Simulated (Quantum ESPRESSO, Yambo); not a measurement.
# Excitons of CdSe (F-43m): kernels and approximations, part 2 of 3

Wanted: excitons and ε₂ of CdSe (F-43m), with cost.

Quantum ESPRESSO 7.5 and Yambo 5.3.0; PBE and many-body steps on it, plane waves. Known limits of the many-body steps: not at the basis limit; exchange with frozen shells missing; mesh may overstate the screening; no spin-orbit coupling; coarse k mesh; bindings not settled in the k mesh.

So far. Step 4 (Screening and self-energy, 4×4×4 mesh, 149 bands …): The gap on the mesh goes from 0.55 eV to 1.70 eV, a correction of +1.16 eV. Step 5 (Excitons): The lowest state lies at 1.658 eV, 0.046 eV under the direct gap.

### Step 6. Levels from G0W0

This step: Bethe-Salpeter equation on PBE with G0W0 levels, plane waves, norm-conserving pseudopotentials.

File bse4.in:

```
optics
bss
bse
em1s
dipoles
rim_cut
RandQpts= 1000000
RandGvec= 1 RL
Chimod= "HARTREE"
BSKmod= "SEX"
BSEmod= "resonant"
BSSmod= "d"
BSENGexx= 30 Ry
BSENGBlk= 6 Ry
% BSEQptR
 1 | 1 |
%
% BSEBands
 16 | 23 |
%
% BEnRange
 0 | 5 | eV
%
% BDmRange
 0.1 | 0.1 | eV
%
BEnSteps= 101
% BLongDir
 1 | 0 | 0 |
%
% BndsRnXs
 1 | 79 |
%
NGsBlkXs= 6 Ry
% LongDrXs
 1 | 1 | 1 |
%
KfnQPdb= "E < ./gw1/ndb.QP"
WRbsWF
```

Run with:

```
$ OMP_NUM_THREADS=1 mpirun -n 4 yambo -F bse4.in -J bse4,bse3_W -C bse4 > bse4.log
```

Output:

```text
 Yambo, version 5.3.0

 [02] CORE Variables Setup
 =========================

  [... cell, symmetries and grids as in the set-up ...]

  [02.05] Energies & Occupations
  ==============================

  [X] === General ===
  [X] Electronic Temperature                        :  0.000000  0.000000 [eV K]
  [X] Bosonic    Temperature                        :  0.000000  0.000000 [eV K]
  [X] Finite Temperature mode                       : no
  [X] El. density                                   :  0.62193E+24 [cm-3]
  [X] Fermi Level                                   :  7.361628 [eV]

  [X] === Gaps and Widths ===
  [X] Conduction Band Min                           :  0.547474 [eV]
  [X] Valence Band Max                              :  0.000000 [eV]
  [X] Filled Bands                                  :  18
  [X] Empty Bands                                   :   19  149
  [X] Direct Gap                                    :  0.547474 [eV]
  [X] Direct Gap localized at k                     :  1
  [X] Indirect Gap                                  :  0.547474 [eV]
  [X] Indirect Gap between kpts                     :  1  1
  [X] Last valence band width                       :  2.085577 [eV]
  [X] 1st conduction band width                     :  4.363902 [eV]

 [03] Transferred momenta grid and indexing
 ==========================================

 IBZ Q-points                                      :   8
 BZ  Q-points                                      :   64

 K/Q-points units:
 rlu = crystal or reduced units; cc = cartesian coordinates; iku = interal k-units

 Q [1]          [rlu]:  0.000000  0.000000  0.000000
 Q [2]          [rlu]: -0.74024E-17  0.64753E-17  0.25000
 Q [3]          [rlu]:  0.14805E-16 -0.12951E-16 -0.50000
[...]
[K+QP] === Gaps and Widths ===
  [K+QP] Conduction Band Min                        :  1.704563 [eV]
  [K+QP] Valence Band Max                           : -0.224884E-4 [eV]
  [K+QP] Filled Bands                               :  18
  [K+QP] Empty Bands                                :   19  149
  [K+QP] Direct Gap                                 :  1.704585 [eV]
  [K+QP] Direct Gap localized at k                  :  1
  [K+QP] Indirect Gap                               :  1.704585 [eV]
  [K+QP] Indirect Gap between kpts                  :  1  1
  [K+QP] Last valence band width                    :  2.106751 [eV]
  [K+QP] 1st conduction band width                  :  4.566999 [eV]

  [coarse-grid] Minimum Bare Gap        [ev]:  0.547474
  [coarse-grid] Minimum Gap Correction  [ev]:  1.157111

  Eqp @ K [1]
  -101.6338  -62.6943  -62.6943  -62.6943  -46.6522  -46.6522  -46.6522  -46.6486
  -46.64859 -12.43587  -7.83804  -7.83804  -7.83804  -7.49434  -7.49434   0.00000
  -0.220326E-4 -0.224884E-4   1.70456      7.42737      7.42733      7.42734      10.9634      12.3520
[...]
Eqp @ K [2]
[...]
Eqp @ K [3]
[...]
Eqp @ K [4]
[...]
Eqp @ K [5]
[...]
[... 2 further k-points ...]
  Eqp @ K [8]
[...]
14.09888  14.22687  16.78303  18.09971  18.87186  19.36206  19.47317  20.54139
   20.98218  22.94937  24.72523  25.03530  25.77844  26.03511  26.28400  26.55083

 [06] Dipoles
 ============

  [06.01] Setup: observables and procedures
  =========================================

  [WARNING] [r,Vnl^pseudo] included in position and velocity dipoles.

  [WARNING] In case H contains other non local terms, these are neglected

 [07] Static Dielectric Matrix
 =============================

    [08.01.05.02] Main kernel loop
    ==============================

    [08.01.05.03] Wave-Function Phases
    ==================================

    [BSE] WF phases found       :  52.83203 [o/o]

   [08.01.06] BSE solver(s) @q1
   ============================

   [08.01.07] Diago Solver @q1
   ===========================

 [11] Game Over & Game summary
```

This step gave:

| Quantity | Value |
| --- | --- |
| transitions in the window | 960 |
| direct gap of the transition levels | 1.705 eV |
| lowest state | 1.659 eV |
| first strong exciton (over a fiftieth of the strongest listed) | 1.659 eV |
| binding of the lowest state below the direct gap | 0.04602 eV |
| Coulomb term of one mesh cell | 0.05864 eV |

The binding is 0.78 times the screened Coulomb term of one mesh cell (0.06 eV), so it is not shown settled.

The lowest state lies at 1.659 eV, 0.046 eV under the direct gap.

The program warns that the window of bands cuts a degenerate level, which breaks the symmetry of states and spectrum.

### Step 7. Triplet (no exchange term)

This step: Bethe-Salpeter equation on PBE with a scissors shift, plane waves, norm-conserving pseudopotentials.

bse5.in, as its differences from bse4.in of step 6:

```diff
@@ -12,3 +12,3 @@
 BSSmod= "d"
-BSENGexx= 30 Ry
+BSENGexx= 1 RL
 BSENGBlk= 6 Ry
@@ -37,3 +37,5 @@
 %
-KfnQPdb= "E < ./gw1/ndb.QP"
+% KfnQP_E
+ 1.157 | 1.0 | 1.0 |
+%
 WRbsWF
```

Run with:

```
$ OMP_NUM_THREADS=1 mpirun -n 4 yambo -F bse5.in -J bse5,bse3_W -C bse5 > bse5.log
```

Output:

```text
 Yambo, version 5.3.0

 [02] CORE Variables Setup
 =========================

  [... cell, symmetries and grids as in the set-up ...]

  [02.05] Energies & Occupations
  ==============================

  [X] === General ===
  [X] Electronic Temperature                        :  0.000000  0.000000 [eV K]
  [X] Bosonic    Temperature                        :  0.000000  0.000000 [eV K]
  [X] Finite Temperature mode                       : no
  [X] El. density                                   :  0.62193E+24 [cm-3]
  [X] Fermi Level                                   :  7.361628 [eV]

  [X] === Gaps and Widths ===
  [X] Conduction Band Min                           :  0.547474 [eV]
  [X] Valence Band Max                              :  0.000000 [eV]
  [X] Filled Bands                                  :  18
  [X] Empty Bands                                   :   19  149
  [X] Direct Gap                                    :  0.547474 [eV]
  [X] Direct Gap localized at k                     :  1
  [X] Indirect Gap                                  :  0.547474 [eV]
  [X] Indirect Gap between kpts                     :  1  1
  [X] Last valence band width                       :  2.085577 [eV]
  [X] 1st conduction band width                     :  4.363902 [eV]

 [03] Transferred momenta grid and indexing
 ==========================================

 IBZ Q-points                                      :   8
 BZ  Q-points                                      :   64

 K/Q-points units:
 rlu = crystal or reduced units; cc = cartesian coordinates; iku = interal k-units

 Q [1]          [rlu]:  0.000000  0.000000  0.000000
 Q [2]          [rlu]: -0.74024E-17  0.64753E-17  0.25000
 Q [3]          [rlu]:  0.14805E-16 -0.12951E-16 -0.50000
[...]
[K+QP] Conduction Band Min                        :  1.704474 [eV]
  [K+QP] Valence Band Max                           :  0.000000 [eV]
  [K+QP] Filled Bands                               :  18
  [K+QP] Empty Bands                                :   19  149
  [K+QP] Direct Gap                                 :  1.704474 [eV]
  [K+QP] Direct Gap localized at k                  :  1
  [K+QP] Indirect Gap                               :  1.704474 [eV]
  [K+QP] Indirect Gap between kpts                  :  1  1
  [K+QP] Last valence band width                    :  2.085577 [eV]
  [K+QP] 1st conduction band width                  :  4.363902 [eV]

  [coarse-grid] Minimum Bare Gap        [ev]:  0.547474
  [coarse-grid] Minimum Gap Correction  [ev]:  1.157000

  Eqp @ K [1]
  -101.6338  -62.6943  -62.6943  -62.6943  -46.6522  -46.6522  -46.6522  -46.6486
   -46.649      -12.436      -7.8380      -7.8380      -7.8380      -7.4943      -7.4943     -0.40763E-09
  -0.76669E-10   0.0000       1.7045       7.1004       7.1004       7.1004       10.837       12.226
[...]
Eqp @ K [2]
[...]
Eqp @ K [3]
[...]
Eqp @ K [4]
[...]
Eqp @ K [5]
[...]
[... 2 further k-points ...]
  Eqp @ K [8]
[...]
14.06207  14.19007  16.74623  18.06290  18.83505  19.32525  19.43636  20.50458
   20.94538  22.91256  24.68842  24.99850  25.74163  25.99831  26.24719  26.51403

 [06] Dipoles
 ============

  [06.01] Setup: observables and procedures
  =========================================

  [WARNING] [r,Vnl^pseudo] included in position and velocity dipoles.

  [WARNING] In case H contains other non local terms, these are neglected

 [07] Static Dielectric Matrix
 =============================

    [08.01.05.02] Main kernel loop
    ==============================

    [08.01.05.03] Wave-Function Phases
    ==================================

    [BSE] WF phases found       :  52.83203 [o/o]

   [08.01.06] BSE solver(s) @q1
   ============================

   [08.01.07] Diago Solver @q1
   ===========================

 [11] Game Over & Game summary
```

The lowest triplet lies at 1.642 eV; without spin-orbit coupling triplets are dark, so no spectrum is read.

The program warns that the window of bands cuts a degenerate level, which breaks the symmetry of states and spectrum.

### Step 8. Beyond Tamm-Dancoff

bse6.in, as its differences from bse5.in of step 7:

```diff
@@ -10,5 +10,5 @@
 BSKmod= "SEX"
-BSEmod= "resonant"
+BSEmod= "coupling"
 BSSmod= "d"
-BSENGexx= 1 RL
+BSENGexx= 30 Ry
 BSENGBlk= 6 Ry
```

Run with:

```
$ OMP_NUM_THREADS=1 mpirun -n 4 yambo -F bse6.in -J bse6,bse3_W -C bse6 > bse6.log
```

Output:

```text
 Yambo, version 5.3.0

 [02] CORE Variables Setup
 =========================

  [... cell, symmetries and grids as in the set-up ...]

  [02.05] Energies & Occupations
  ==============================

  [X] === General ===
  [X] Electronic Temperature                        :  0.000000  0.000000 [eV K]
  [X] Bosonic    Temperature                        :  0.000000  0.000000 [eV K]
  [X] Finite Temperature mode                       : no
  [X] El. density                                   :  0.62193E+24 [cm-3]
[...]
=========================================

  [WARNING] [r,Vnl^pseudo] included in position and velocity dipoles.

  [WARNING] In case H contains other non local terms, these are neglected

 [07] Static Dielectric Matrix
 =============================

    [08.01.05.02] Main kernel loop
    ==============================

    [08.01.05.03] Wave-Function Phases
    ==================================

    [BSE] WF phases found       :  52.83203 [o/o]

   [08.01.06] BSE solver(s) @q1
   ============================

   [08.01.07] Diago Solver @q1
   ===========================

   [WARNING] Parallel non-herm diag not yet implemented. Switching to LK

 [11] Game Over & Game summary
```

This step gave:

```
transitions in the window                                      : 960
direct gap of the transition levels                            : 1.704 eV
lowest state                                                   : 1.658 eV
first strong exciton (over a fiftieth of the strongest listed) : 1.658 eV
binding of the lowest state below the direct gap               : 0.04677 eV
Coulomb term of one mesh cell                                  : 0.05864 eV
```

The binding is 0.80 times the screened Coulomb term of one mesh cell (0.06 eV), so it is not shown settled.

The lowest state lies at 1.658 eV, 0.047 eV under the direct gap.

Field along x; broadening 0.1 eV; transition window only. Limits: finite bands, cutoff and mesh; exchange with frozen shells missing; mesh may overstate the screening; no spin-orbit coupling; exciton not shown settled in the k mesh. ε₂ against photon energy; read off at these points:

```csv
photon energy (eV),BSE,no electron-hole interaction
0.00,0,0
0.15,0.177,0.150
0.25,0.303,0.257
0.40,0.520,0.440
0.55,0.797,0.669
0.70,1.18,0.983
0.80,1.54,1.27
0.95,2.36,1.91
1.10,3.87,3.04
1.20,5.73,4.37
1.35,12.1,8.62
1.50,36.6,22.7
1.60,95.7,56.2
1.65,127,90.7
1.75,69.1,97.5
1.90,18.7,24.4
2.05,7.88,9.16
2.15,5.18,5.73
2.30,3.19,3.35
2.45,2.24,2.25
2.55,1.88,1.84
2.70,1.59,1.47
2.85,1.50,1.29
2.95,1.57,1.25
3.10,1.92,1.34
3.25,2.94,1.65
3.40,6.28,2.52
3.50,13.9,3.93
3.65,35.4,11.5
3.80,10.2,29.1
3.90,5.66,13.5
4.05,5.32,7.14
4.20,9.43,14.3
4.30,4.61,9.71
4.45,1.99,3.20
4.60,1.38,1.79
4.75,1.28,1.38
4.85,1.40,1.32
5.00,2.07,1.50
```

The program warns that the window of bands cuts a degenerate level, which breaks the symmetry of states and spectrum.

### Step 9. Finite momentum (q 2)

bse7.in, as its differences from bse6.in of step 8:

```diff
@@ -10,3 +10,3 @@
 BSKmod= "SEX"
-BSEmod= "coupling"
+BSEmod= "resonant"
 BSSmod= "d"
@@ -15,3 +15,3 @@
 % BSEQptR
- 1 | 1 |
+ 2 | 2 |
 %
```

Run with:

```
$ OMP_NUM_THREADS=1 mpirun -n 4 yambo -F bse7.in -J bse7,bse3_W -C bse7 > bse7.log
```

Output:

```text
 Yambo, version 5.3.0

 [02] CORE Variables Setup
 =========================

  [... cell, symmetries and grids as in the set-up ...]

  [02.05] Energies & Occupations
  ==============================

  [X] === General ===
  [X] Electronic Temperature                        :  0.000000  0.000000 [eV K]
  [X] Bosonic    Temperature                        :  0.000000  0.000000 [eV K]
  [X] Finite Temperature mode                       : no
  [X] El. density                                   :  0.62193E+24 [cm-3]
[...]
[06] Dipoles
 ============

  [06.01] Setup: observables and procedures
  =========================================

  [WARNING] [r,Vnl^pseudo] included in position and velocity dipoles.

  [WARNING] In case H contains other non local terms, these are neglected

 [07] Static Dielectric Matrix
 =============================

    [08.01.05.02] Main kernel loop
    ==============================

    [08.01.05.03] Wave-Function Phases
    ==================================

    [BSE] WF phases found       :  52.83203 [o/o]

   [08.01.06] BSE solver(s) @q2
   ============================

   [08.01.07] Diago Solver @q2
   ===========================

 [11] Game Over & Game summary
```

Numbers from this step:

| Quantity | Value |
| --- | --- |
| transitions in the window | 960 |
| lowest state | 2.038 eV |
| first strong exciton (over a fiftieth of the strongest listed) | 3.374 eV |

The lowest state lies at 2.038 eV.

The ε₂ has structure finer than the step of the table below, so its rows give means over 0.2 eV, whole bins alone (the curve runs from 0 to 5 eV). Peaks (eV: height): BSE 4.20: 6.54, 4.75: 4.34; no electron-hole interaction 4.35: 3.40, 4.75: 3.01.

Longitudinal response along q; broadening 0.1 eV; transition window only; momentum transfer q number 2. Limits: finite bands, cutoff and mesh; exchange with frozen shells missing; mesh may overstate the screening; no spin-orbit coupling; exciton not shown settled in the k mesh. The ε₂ by photon energy; means over each step:

```csv
photon energy (eV),BSE,no electron-hole interaction
0.2,0.0252,0.0213
0.4,0.0272,0.0227
0.6,0.0294,0.0244
0.8,0.0319,0.0262
1.0,0.0348,0.0283
1.2,0.0381,0.0307
1.4,0.0421,0.0334
1.6,0.0468,0.0366
1.8,0.0525,0.0403
2.0,0.0595,0.0449
2.2,0.0685,0.0505
2.4,0.0806,0.0577
2.6,0.0977,0.0674
2.8,0.125,0.0821
3.0,0.182,0.110
3.2,0.409,0.206
3.4,0.857,0.480
3.6,0.469,0.273
3.8,0.594,0.271
4.0,1.57,0.477
4.2,5.39,1.63
4.4,3.16,2.78
4.6,2.46,1.66
4.8,3.42,2.41
```

The program warns that the window of bands cuts a degenerate level, which breaks the symmetry of states and spectrum.

### Step 10. Finite momentum (q 3)

bse8.in, as its differences from bse7.in of step 9:

```diff
@@ -15,3 +15,3 @@
 % BSEQptR
- 2 | 2 |
+ 3 | 3 |
 %
```

Run with:

```
$ OMP_NUM_THREADS=1 mpirun -n 4 yambo -F bse8.in -J bse8,bse3_W -C bse8 > bse8.log
```

Output:

```text
 Yambo, version 5.3.0

 [02] CORE Variables Setup
 =========================

  [... cell, symmetries and grids as in the set-up ...]

  [02.05] Energies & Occupations
  ==============================

  [X] === General ===
  [X] Electronic Temperature                        :  0.000000  0.000000 [eV K]
  [X] Bosonic    Temperature                        :  0.000000  0.000000 [eV K]
  [X] Finite Temperature mode                       : no
  [X] El. density                                   :  0.62193E+24 [cm-3]
[...]
[06] Dipoles
 ============

  [06.01] Setup: observables and procedures
  =========================================

  [WARNING] [r,Vnl^pseudo] included in position and velocity dipoles.

  [WARNING] In case H contains other non local terms, these are neglected

 [07] Static Dielectric Matrix
 =============================

    [08.01.05.02] Main kernel loop
    ==============================

    [08.01.05.03] Wave-Function Phases
    ==================================

    [BSE] WF phases found       :  52.83203 [o/o]

   [08.01.06] BSE solver(s) @q3
   ============================

   [08.01.07] Diago Solver @q3
   ===========================

 [11] Game Over & Game summary
```

This step gave:

```yaml
transitions_in_the_window: 960
lowest_state: 2.367 eV
first_strong_exciton_over_a_fiftieth_of_the_strongest_listed: 3.483 eV
```

The lowest state lies at 2.367 eV.

The program warns that the window of bands cuts a degenerate level, which breaks the symmetry of states and spectrum.

### Step 11. RPA with local fields (no direct term)

File bse9.in:

```
optics
bss
bse
em1s
dipoles
rim_cut
RandQpts= 1000000
RandGvec= 1 RL
Chimod= "HARTREE"
BSKmod= "HARTREE"
BSEmod= "resonant"
BSSmod= "h"
BSENGexx= 30 Ry
BSENGBlk= 6 Ry
% BSEQptR
 1 | 1 |
%
% BSEBands
 16 | 23 |
%
% BEnRange
 0 | 7 | eV
%
% BDmRange
 0.1 | 0.1 | eV
%
BEnSteps= 141
% BLongDir
 1 | 0 | 0 |
%
% BndsRnXs
 1 | 79 |
%
NGsBlkXs= 6 Ry
% LongDrXs
 1 | 1 | 1 |
%
% KfnQP_E
 1.157 | 1.0 | 1.0 |
%
BSHayTrs= -0.02
```

Run with:

```
$ OMP_NUM_THREADS=1 mpirun -n 4 yambo -F bse9.in -J bse9,bse3_W -C bse9 > bse9.log
```

Output:

```text
 Yambo, version 5.3.0

 [02] CORE Variables Setup
 =========================

  [... cell, symmetries and grids as in the set-up ...]

  [02.05] Energies & Occupations
  ==============================

  [X] === General ===
  [X] Electronic Temperature                        :  0.000000  0.000000 [eV K]
  [X] Bosonic    Temperature                        :  0.000000  0.000000 [eV K]
  [X] Finite Temperature mode                       : no
  [X] El. density                                   :  0.62193E+24 [cm-3]
[...]
=============================================

   [BSE] Exchange components :  1139

   [08.01.06] Main kernel loop
   ===========================

  [08.02] BSE solver(s) @q1
  =========================

  [08.03] Haydock Solver in the optics basis @q1 using the hermitian scheme
  =========================================================================

  Accuracy (requested)      : -0.020000 [o/o]

  [WARNING] [EPS_extend] Possible inaccuracy in the EPS prolungation

  [WARNING] [EPS_extend] Possible inaccuracy in the EPS prolungation

  [WARNING] [EPS_extend] Possible inaccuracy in the EPS prolungation
  Iterations                :   38

 [11] Game Over & Game summary
```

Numbers from this step:

```
transitions in the window           : 960
direct gap of the transition levels : 1.704 eV
```

The ε₂ has structure finer than the step of the table below, so its rows give means over 0.2 eV, whole bins alone (the curve runs from 0 to 7 eV). Peaks (eV: height): BSE 1.70: 115, 3.80: 27.7, 6.15: 24.3; no electron-hole interaction 1.70: 118, 3.80: 29.1, 6.10: 29.5.

Field along x; broadening 0.1 eV; transition window only. Limits: finite bands, cutoff and mesh; exchange with frozen shells missing; mesh may overstate the screening; no spin-orbit coupling. Table of ε₂ by photon energy; means over each step:

```csv
photon energy (eV),BSE,no electron-hole interaction
0.2,0.561,0.576
0.4,0.733,0.753
0.6,1.00,1.03
0.8,1.47,1.51
1.0,2.37,2.46
1.2,4.51,4.73
1.4,11.8,12.8
1.6,57.9,63.1
1.8,71.4,67.1
2.0,14.5,13.6
2.2,5.19,5.01
2.4,2.73,2.69
2.6,1.79,1.79
2.8,1.39,1.42
3.0,1.28,1.35
3.2,1.47,1.61
3.4,2.31,2.72
3.6,6.66,8.92
3.8,21.8,23.4
4.0,9.62,8.78
4.2,12.5,12.0
4.4,5.84,5.04
4.6,1.96,1.90
4.8,1.31,1.40
5.0,1.34,1.59
5.2,2.43,3.34
5.4,5.89,8.10
5.6,9.55,11.3
5.8,4.76,6.13
6.0,9.34,17.0
6.2,19.3,18.7
6.4,11.1,9.83
6.6,6.09,5.63
6.8,3.78,3.60
```

The program warns that the window of bands cuts a degenerate level, which breaks the symmetry of states and spectrum.

[end of part 2 of 3]

[Paths, hosts, dates, memory and timing lines, banners, echoed tables and standing remarks are left out of the program output.]

[Logs are printed without paths, hosts, clocks, repeated set-up lines and the standing remarks that a program may print on its own settings, such as how far it seeks lower states.]

[Runs of the session that timed out or met a known fault of the program may be left out.]

[Hosts, paths, dates, database ids (printed as entryN), source tags and the programs' standing remarks are cut or masked in the printed files.]
